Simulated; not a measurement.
# Calculated records

```json
{"subject": "GaP (P6_3mc): spin-orbit coupling beyond the local functionals", "lattice_ang": [[3.8417, 0.0, 0.0], [-1.9209, 3.327, 0.0], [0.0, 0.0, 6.3329]], "atoms": [["Ga", 0.6667, 0.3333, 0.5001], ["Ga", 0.3333, 0.6667, 0.0001], ["P", 0.6667, 0.3333, 0.8739], ["P", 0.3333, 0.6667, 0.3739]], "method": "DFT, HSE06 with spin-orbit coupling, plane waves, PAW; PAW set soft_1 (and 1 further level or step)", "program": "unnamed code", "settings_of_one_run": "cutoff 420 eV, 6×6×2 k-mesh, PAW set soft 1", "cost": "2 runs, 61 s in all on 1 × NVIDIA H100 80GB HBM3 (shared by 6 runs) with 3 threads of AMD EPYC 7R13 (Zen 3), shared host (the runs of this entry)", "notes": "The cell and positions are those that the Materials Project relaxed with its own functionals (PBE, PBE+U or r2SCAN), kept fixed. This is not the form that GaP usually takes at ambient conditions.", "results": {"hse06": "2.17 eV", "hse06_soc": "2.14 eV"}}
```

[Paths, hosts, dates, memory and timing lines, banners, echoed tables and standing remarks are left out of the program output.]

[Logs are printed without paths, hosts, clocks, repeated set-up lines and the standing remarks that a program may print on its own settings, such as how far it seeks lower states.]

[Runs of the session that timed out or met a known fault of the program may be left out.]

[Cells called generated may have been cut or substituted from an entry of the Crystallography Open Database or the Materials Project.]

[Hosts, paths, dates, database ids (printed as entryN), source tags and the programs' standing remarks are cut or masked in the printed files.]
